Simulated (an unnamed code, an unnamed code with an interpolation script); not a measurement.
## From a coarse GW mesh to bands everywhere: Cs2GeF6 (Fm-3m)

Wanted: quasiparticle gap and band widths of Cs2GeF6 (Fm-3m) over the whole zone.

Method: LDA, Wannier functions and G0W0, plane waves, PAW, in the unnamed code.

The database entry behind the starting cell is an old determination (1927), so it need not match the best structure at ambient conditions.

## 1. Starting point

Symmetry: Fm-3m, No. 225, cubic system. The conventional cell has a = 8.990 Å, b = 8.990 Å, c = 8.990 Å, α = 90.00°, β = 90.00°, γ = 90.00°. Cs has 12 F at 3.21 Å nearest. Nearest to Ge lie 6 F at 1.80 Å. Nearest to F lie 1 Ge at 1.80 Å and 4 Cs at 3.21 Å. Farther neighbours and most contacts between anions are not listed.

The cell and positions come from the Crystallography Open Database and are kept as given unless a step says otherwise. Spin-orbit coupling is left out unless a step names it.

## 2. LDA bands

The cheap functional maps the bands first; the places of the edges decide which points the dearer methods must see.

This step: DFT, LDA, plane waves, PAW; PAW set soft_1.

Contents of input.yaml:

```yaml
crystal:
  lattice:
    - [0.0, 4.495, 4.495]
    - [4.495, 0.0, 4.495]
    - [4.495, 4.495, 0.0]
  atoms:
    - { symbol: Cs, position: [0.25, 0.25, 0.25] }
    - { symbol: Cs, position: [0.75, 0.75, 0.75] }
    - { symbol: Ge, position: [0.0, 0.0, 0.0] }
    - { symbol: F, position: [0.8, 0.2, 0.2] }
    - { symbol: F, position: [0.2, 0.8, 0.2] }
    - { symbol: F, position: [0.2, 0.8, 0.8] }
    - { symbol: F, position: [0.8, 0.2, 0.8] }
    - { symbol: F, position: [0.2, 0.2, 0.8] }
    - { symbol: F, position: [0.8, 0.8, 0.2] }
kpoints:
  mp_grid: { grid: [4, 4, 4] }
  band_path:
    path:
      - [[0.0, 0.0, 0.0], [0.5, 0.0, 0.5], [0.625, 0.25, 0.625]]
      - [[0.375, 0.375, 0.75], [0.0, 0.0, 0.0], [0.5, 0.5, 0.5], [0.5, 0.25, 0.75], [0.5, 0.0, 0.5]]
    npoints: 10
hamiltonian:
  xc: lda
  pseudopotentials: { kind: paw, paw: { folder: soft_1 }, xc_functional: pbe }
scf:
  occupations: { method: fermi_dirac, width: 0.02 }
  n_extra_bands: 96
output:
  eigenvalues: true
  forces: true
  stress: true
  fatbands: true
  write_density: true
  write_potential: true
  elf: true
  volumetric_format: npy
```

On the command line:

```
> dft run input.yaml --threads 2 --pin off --max-ram 92160MiB --backend cuda --events-out ev --progress --plain --runs-dir out --devices 1 --max-vram 13GiB
```

Numbers of over 12 decimals in the logs are rounded to 6 here.

What it wrote:

```text
scf.n_extra_bands = 96 over 37 filled bands (N_el = 74.0): the run solves 133 bands
GPUs: using 1 of 1 available (devices: 1).
Engine: dft, x86_64-unknown-linux-gnu
Pseudopotentials: kind: paw
Pseudopotential: Cs, paw, valence charge 9, recommended cutoff 420 eV (normal), soft_1/Cs.paw
Pseudopotential: Ge, paw, valence charge 14, recommended cutoff 420 eV (normal), soft_1/Ge.paw
Pseudopotential: F, paw, valence charge 7, recommended cutoff 420 eV (normal), soft_1/F.paw
Functional definition: SPW92
  exchange = slater_x
  correlation = pw_c
device memory: the entry about to start is reckoned to put 4.3 GiB on a device that reports 35.1 GiB free (of which the cap on the GPU budget leaves the run 13.0 GiB)
GPU FFT provider: cuFFT
GPU libraries: cuBLAS 13.8.2, cuFFT 12.4.0, cuSOLVER 12.3.4
Crystal: 9 atoms, lattice volume = 181.643 Å³
Basis set: ecut = 420 eV, 3527 PW (Γ)
Bands: 133, of which v1, the nominal top of the filled ones, is band 37 counted from 1 (36 counted from 0)
Symmetry: 48 space group operations
Space group: Fm-3m (ITA 225), of the structure as read, at distance tolerance 5.7e-5 Å
k-points: 8 of 64
Non-local potential: Cs, projectors of the file, l = 0: 3, l = 1: 2, l = 2: 2, l = 3: 2
Non-local potential: Ge, projectors of the file, l = 0: 2, l = 1: 2, l = 2: 3, l = 3: 1
Non-local potential: F, projectors of the file, l = 0: 2, l = 1: 2, l = 2: 1
PAW form: soft (Blöchl's): semilocal exchange-correlation on the pseudo side does not see the compensation charge
PAW frozen core: Cs, regenerated for the run's functional, and the local potential with it (the file was generated under x = pbe(κ = 0.804, μ = 0.219515), c = pbe(β = 0.066725))
PAW frozen core: Ge, regenerated for the run's functional, and the local potential with it (the file was generated under x = pbe(κ = 0.804, μ = 0.219515), c = pbe(β = 0.066725))
PAW frozen core: F, regenerated for the run's functional, and the local potential with it (the file was generated under x = pbe(κ = 0.804, μ = 0.219515), c = pbe(β = 0.066725))
PAW one-centre angular grid: Cs, 194 points (default); XC on 64 Gauss nodes
PAW one-centre angular grid: Ge, 590 points (default); XC on 64 Gauss nodes
PAW one-centre angular grid: F, 110 points (default); XC on 64 Gauss nodes
Initial density: superposition of atomic densities (chi_scale 0.1, normalization cell, long waves kept (reshape's long-wave potential 0.00 eV rms))
Initial wavefunctions: pseudopotential atomic-orbital guess
GPU buffer pool allocated for 91125 grid points (all kernels)
GPU transforms: local potential and band sums: pruned to the plane-wave sphere, on 45×45×45
Functional: x = slater, c = lda
SCF iter   1: F=—  HF=-20003.638194 eV  |F-HF|=—  |Δ(HF+E_count)|=         —  Δρ=1.14e-1  dr2=1.90e1  ethr=3.10e-3  ⟨swp⟩=5.1  Hψ=4827  notcnv=0  defer=601
preconditioner: auto → Resta (q_TF=auto, 2.349 Å⁻¹)  ε∞=1.6  [insulator: Δε(μ)=4.154 eV  Ē_g=27.471 eV  σ=0.020 eV  W_gap=1.00  n_scr=50 (ndim 8)  ℏωp=22.0 eV  f_vac=0.112  D(μ)=0.00/eV (n_scr^D=0)  ε∞_Penn≈1.6]
SCF iter   2: F=—  HF=-19997.753532 eV  |F-HF|=—  |Δ(HF+E_count)|=    5.88e0  Δρ=5.26e-2  dr2=2.77e0  ethr=3.10e-3  ⟨swp⟩=3.0  Hψ=1593  notcnv=0  defer=721
SCF iter   3: F=—  HF=-19996.904484 eV  |F-HF|=—  |Δ(HF+E_count)|=   8.49e-1  Δρ=1.69e-2  dr2=4.18e-1  ethr=3.10e-3  ⟨swp⟩=2.9  Hψ=1509  notcnv=0  defer=718
SCF iter   4: F=—  HF=-19996.726464 eV  |F-HF|=—  |Δ(HF+E_count)|=   1.78e-1  Δρ=2.95e-3  dr2=2.12e-2  ethr=5.65e-4  ⟨swp⟩=2.8  Hψ=1482  notcnv=0  defer=715
SCF iter   5: F=—  HF=-19996.721110 eV  |F-HF|=—  |Δ(HF+E_count)|=   5.35e-3  Δρ=6.19e-4  dr2=1.06e-3  ethr=2.87e-5  ⟨swp⟩=2.9  Hψ=705  notcnv=0  defer=715
SCF iter   6: F=—  HF=-19996.721168 eV  |F-HF|=—  |Δ(HF+E_count)|=   5.77e-5  Δρ=2.67e-4  dr2=1.13e-4  ethr=1.43e-6  ⟨swp⟩=2.4  Hψ=1012  notcnv=0  defer=714
SCF iter   7: F=—  HF=-19996.721049 eV  |F-HF|=—  |Δ(HF+E_count)|=   1.19e-4  Δρ=4.51e-5  dr2=7.52e-6  ethr=1.53e-7  ⟨swp⟩=2.0  Hψ=558  notcnv=0  defer=714
SCF iter   8: F=—  HF=-19996.721430 eV  |F-HF|=—  |Δ(HF+E_count)|=   3.81e-4  Δρ=1.11e-5  dr2=3.13e-7  ethr=1.02e-8  ⟨swp⟩=2.0  Hψ=674  notcnv=0  defer=714
SCF iter   9: F=-19996.721431 eV  HF=-19996.721431 eV  |F-HF|=7.55e-9  |Δ(HF+E_count)|=   8.56e-7  Δρ=1.35e-6  dr2=2.85e-9  ethr=1.35e-10  ⟨swp⟩=19.5  Hψ=10583  notcnv=0
SCF 1 converged in 9 iterations: F = -19996.721431 eV  dr2 = 2.85e-9
[...]
device memory: the entry about to start is reckoned to put 3.2 GiB on a device that reports 38.2 GiB free (of which the cap on the GPU budget leaves the run 13.0 GiB)
NSCF: frozen V_eff on 62 k-points
SCF converged after 9 iterations
Free energy (F): -19996.721431 eV
Harris-Foulkes:  -19996.721431 eV  (|F-HF|=7.55e-9)
Internal energy: -19996.721431 eV  (E = F + TS)
E sigma→0 (E₀):  -19996.721431 eV
Fermi energy:    3.588678 eV
--- Per-component energies (eV) ---
  E_band       = -591.032197
  E_kinetic    = 1562.457269
  E_local      = -9046.352264  (includes V_loc(G=0)·N_el)
  E_nonlocal   = 818.252210
  E_hartree    = 3889.019298
  E_xc         = -878.020236
  E_vxc        = -925.366962  (∫ρ·V_xc dr)
  E_paw        = -12891.074897  (= ΣΔE_a)
  E_vpaw       = -778.066274  (= ΣTr[D̂ρ^β])
  E_aug_tail   = 0.004163  (compensation charges beyond the density's cutoff)
  E_ewald      = -3454.135931
  E_core_change = 3.128956  (= ΣΔE_core)
  E_smearing   = -0.000000  (= −TS)
  E_closure    = 0.000000  (closes the sum)
  Σ components = -19996.721431   (vs F -19996.721431, Δ=0.00e0)
--- Forces (eV/Å), atoms counted from 1 ---
  atom   1  Cs     0.00000000     0.00000000     0.00000000
  atom   2  Cs     0.00000000    -0.00000000     0.00000000
  atom   3  Ge     0.00000000    -0.00000000    -0.00000000
  atom   4  F      0.13690958    -0.00000000     0.00000000
  atom   5  F      0.00000000     0.13690958     0.00000000
  atom   6  F     -0.13690958     0.00000000    -0.00000000
  atom   7  F     -0.00000000    -0.13690958     0.00000000
  atom   8  F      0.00000000    -0.00000000     0.13690958
  atom   9  F     -0.00000000    -0.00000000    -0.13690958
  max |Σ_I F_I| component: 1.94e-16 eV/Å
--- Stress (GPa, compression-positive) ---
       -1.523852      -0.000000       0.000000
       -0.000000      -1.523852      -0.000000
       -0.000000      -0.000000      -1.523852
  P = ⅓ Tr σ = -1.5239 GPa (-15.239 kbar)
--- Band table (eV; the first three rows and the last of 8) ---
  k-point 0: bands = [... 33 lower, -0.0794, 0.3927, 0.3927, 0.3927, 6.7056, 9.0616, 9.0616, 9.6668, ... 92 higher]
  k-point 1: bands = [... 33 lower, -0.0756, 0.3717, 0.3812, 0.3812, 7.2548, 9.4259, 9.4878, 9.4878, ... 92 higher]
  k-point 2: bands = [... 33 lower, -0.0480, 0.3495, 0.3657, 0.3657, 8.0292, 8.9996, 10.3190, 10.3190, ... 92 higher]
  k-point 7: bands = [... 33 lower, -0.1222, 0.3194, 0.3612, 0.3612, 8.3490, 9.5115, 9.7183, 9.7183, ... 92 higher]
```

It took 8.2 s on 1 × NVIDIA H100 80GB HBM3 (shared by 6 runs) with 2 threads of AMD EPYC 7R13 (Zen 3), shared host; peak memory 1.1 GiB; 9.9 s of CPU time.

This step gave:

```
pressure             : -1.524 GPa
filled bands         : 37
gap                  : 6.313 eV
valence top at       : Γ
conduction bottom at : Γ
least direct gap     : 6.313 eV
```

The gap is direct, at Γ.

Electronic bands along the path, in eV, zero at the top of the highest nominally filled band:

| point | band 34 | band 35 | band 36 | band 37 | band 38 | band 39 | band 40 | band 41 |
| --- | --- | --- | --- | --- | --- | --- | --- | --- |
| Γ | -0.47 | 0.00 | 0.00 | 0.00 | 6.31 | 8.67 | 8.67 | 9.27 |
| halfway | -0.46 | -0.03 | -0.03 | 0.00 | 7.02 | 8.96 | 8.97 | 9.20 |
| X | -0.43 | -0.06 | -0.06 | -0.01 | 7.93 | 8.89 | 8.95 | 9.30 |
| halfway | -0.43 | -0.06 | -0.06 | -0.01 | 7.94 | 8.99 | 8.99 | 9.37 |
| U | -0.45 | -0.06 | -0.06 | -0.02 | 7.92 | 9.03 | 9.26 | 9.48 |
| jump to K | -0.45 | -0.06 | -0.06 | -0.02 | 7.92 | 9.03 | 9.26 | 9.48 |
| halfway | -0.49 | -0.02 | -0.02 | -0.02 | 7.09 | 9.00 | 9.09 | 9.44 |
| Γ | -0.47 | 0.00 | 0.00 | 0.00 | 6.31 | 8.67 | 8.67 | 9.27 |
| halfway | -0.47 | -0.02 | -0.01 | -0.01 | 6.86 | 9.03 | 9.10 | 9.10 |
| L | -0.44 | -0.04 | -0.03 | -0.03 | 7.64 | 8.61 | 9.93 | 9.93 |
| halfway | -0.47 | -0.05 | -0.03 | -0.03 | 7.78 | 8.82 | 9.58 | 9.61 |
| W | -0.51 | -0.07 | -0.03 | -0.03 | 7.96 | 9.12 | 9.33 | 9.33 |
| halfway | -0.46 | -0.07 | -0.05 | -0.01 | 7.94 | 9.03 | 9.06 | 9.48 |
| X | -0.43 | -0.06 | -0.06 | -0.01 | 7.93 | 8.89 | 8.95 | 9.30 |

Electrostatic potential energy in the ac plane of the conventional cell at fractional y = 0.000, with atoms of Ge and F within 0.2 Å of it. With pseudopotentials it is smooth inside the atoms' cores, unlike the true potential.

Ten even steps from '_' (-40 eV) to '@' (10 eV), each cell a mean:
```
++==++++..__--@@@@@@@@@@@@@@@@@@@@@@**..__::**====
====##%%**++%%@@@@@@@@@@@@@@@@@@@@@@@@**++##%%++==
++##%%@@@@@@@@@@@@@@@@@@@@@@@@@@@@@@@@@@@@@@@@%%**
..==@@@@@@@@@@@@@@@@@@@@@@@@@@@@@@@@@@@@@@@@@@##::
__::%%@@@@@@@@@@@@@@@@@@@@@@@@@@@@@@@@@@@@@@@@++__
..==@@@@@@@@@@@@@@@@@@##==++@@@@@@@@@@@@@@@@@@##::
##@@@@@@@@@@@@@@@@@@%%::__..**@@@@@@@@@@@@@@@@@@%%
@@@@@@@@@@@@@@@@@@@@%%::____**@@@@@@@@@@@@@@@@@@@@
@@@@@@@@@@@@@@@@@@@@@@**--==%%@@@@@@@@@@@@@@@@@@@@
@@@@@@@@@@@@@@%%@@@@%%**++++##%%@@%%@@@@@@@@@@@@@@
@@@@@@@@@@@@**::--##**========##++::==%%@@@@@@@@@@
@@@@@@@@@@%%::____======++++==++..____++@@@@@@@@@@
@@@@@@@@@@@@--__..++++==++====**::__..**@@@@@@@@@@
@@@@@@@@@@@@%%++**%%##======++%%##++**@@@@@@@@@@@@
@@@@@@@@@@@@@@@@@@@@%%##++**%%@@@@@@@@@@@@@@@@@@@@
@@@@@@@@@@@@@@@@@@@@@@==..::##@@@@@@@@@@@@@@@@@@@@
@@@@@@@@@@@@@@@@@@@@%%::____++@@@@@@@@@@@@@@@@@@@@
==##@@@@@@@@@@@@@@@@@@==..::##@@@@@@@@@@@@@@@@%%++
__--%%@@@@@@@@@@@@@@@@@@##%%@@@@@@@@@@@@@@@@@@**__
__::%%@@@@@@@@@@@@@@@@@@@@@@@@@@@@@@@@@@@@@@@@++__
--**@@@@@@@@@@@@@@@@@@@@@@@@@@@@@@@@@@@@@@@@@@%%==
++**%%@@@@%%@@@@@@@@@@@@@@@@@@@@@@@@@@@@%%@@%%##++
====**##--::**@@@@@@@@@@@@@@@@@@@@@@%%--::++##====
++======____::%%@@@@@@@@@@@@@@@@@@@@++____..++==++
```
Columns run along a (9.0 Å; values clipped at the 3rd and 97th percentile), rows up along c (9.0 Å), edges of the conventional cell, whose origin can differ from the input's. Atoms in or near the plane, at fractional coordinates: Ge at (0.00, 0.00), Ge at (0.50, 0.50), F at (0.20, 0.00), F at (0.70, 0.50), F at (0.80, 0.00), F at (0.30, 0.50), F at (0.00, 0.20), F at (0.50, 0.70), F at (0.50, 0.30), F at (0.00, 0.80).

Valence density in the ac plane of the conventional cell at fractional y = 0.000, with atoms of Ge and F within 0.2 Å of it. It is the smooth field of the valence electrons, not physical close to the nuclei.

Ten steps, logarithmic in the rise over the least value, from '_' (0 e/Å³) to '@' (35 e/Å³), each cell a mean:
```
%%++::--**##==..____________________--****++::--##
==::..::----::______________________..----::....--
--::..__....__________________________....____..::
**==..______________________________________..--++
##++::________________......________________..==##
**==..______________..--====::______________..--++
--::________________::++##**--..______________..::
____________________::++##**--..__________________
____________________..--====::____________________
____________..::......::::::......::..____________
__________..--++==::::==**++::::--++==::__________
__________::++##**==::**@@%%==--++##**--..________
__________..++##**--::++%%##--::++##**--__________
____________::----::..::==--....::----..__________
______________....__..::--::..____....____________
____________________..==**++::..__________________
..__________________::++####==..________________..
==--..______________..==**++--________________::==
##++::________________::--::..______________..--**
##++::______________________________________..--**
==--..________________________________________::==
::::......::..________________________..::......::
**==::::==++--..____________________::==++--::::++
@@**::==**##++::__________________..--####++--==%%
```
Columns run along a (9.0 Å), rows up along c (9.0 Å), edges of the conventional cell, whose origin can differ from the input's. Atoms in or near the plane, at fractional coordinates: Ge at (0.00, 0.00), Ge at (0.50, 0.50), F at (0.20, 0.00), F at (0.70, 0.50), F at (0.80, 0.00), F at (0.30, 0.50), F at (0.00, 0.20), F at (0.50, 0.70), F at (0.50, 0.30), F at (0.00, 0.80).

(Part 1 of 3 ends here.)

[Paths, hosts, dates, memory and timing lines, banners, echoed tables and standing remarks are left out of the program output.]

[Logs are printed without paths, hosts, clocks, repeated set-up lines and the standing remarks that a program may print on its own settings, such as how far it seeks lower states.]

[Runs of the session that timed out or met a known fault of the program may be left out.]

[Hosts, paths, dates, database ids (printed as entryN), source tags and the programs' standing remarks are cut or masked in the printed files.]
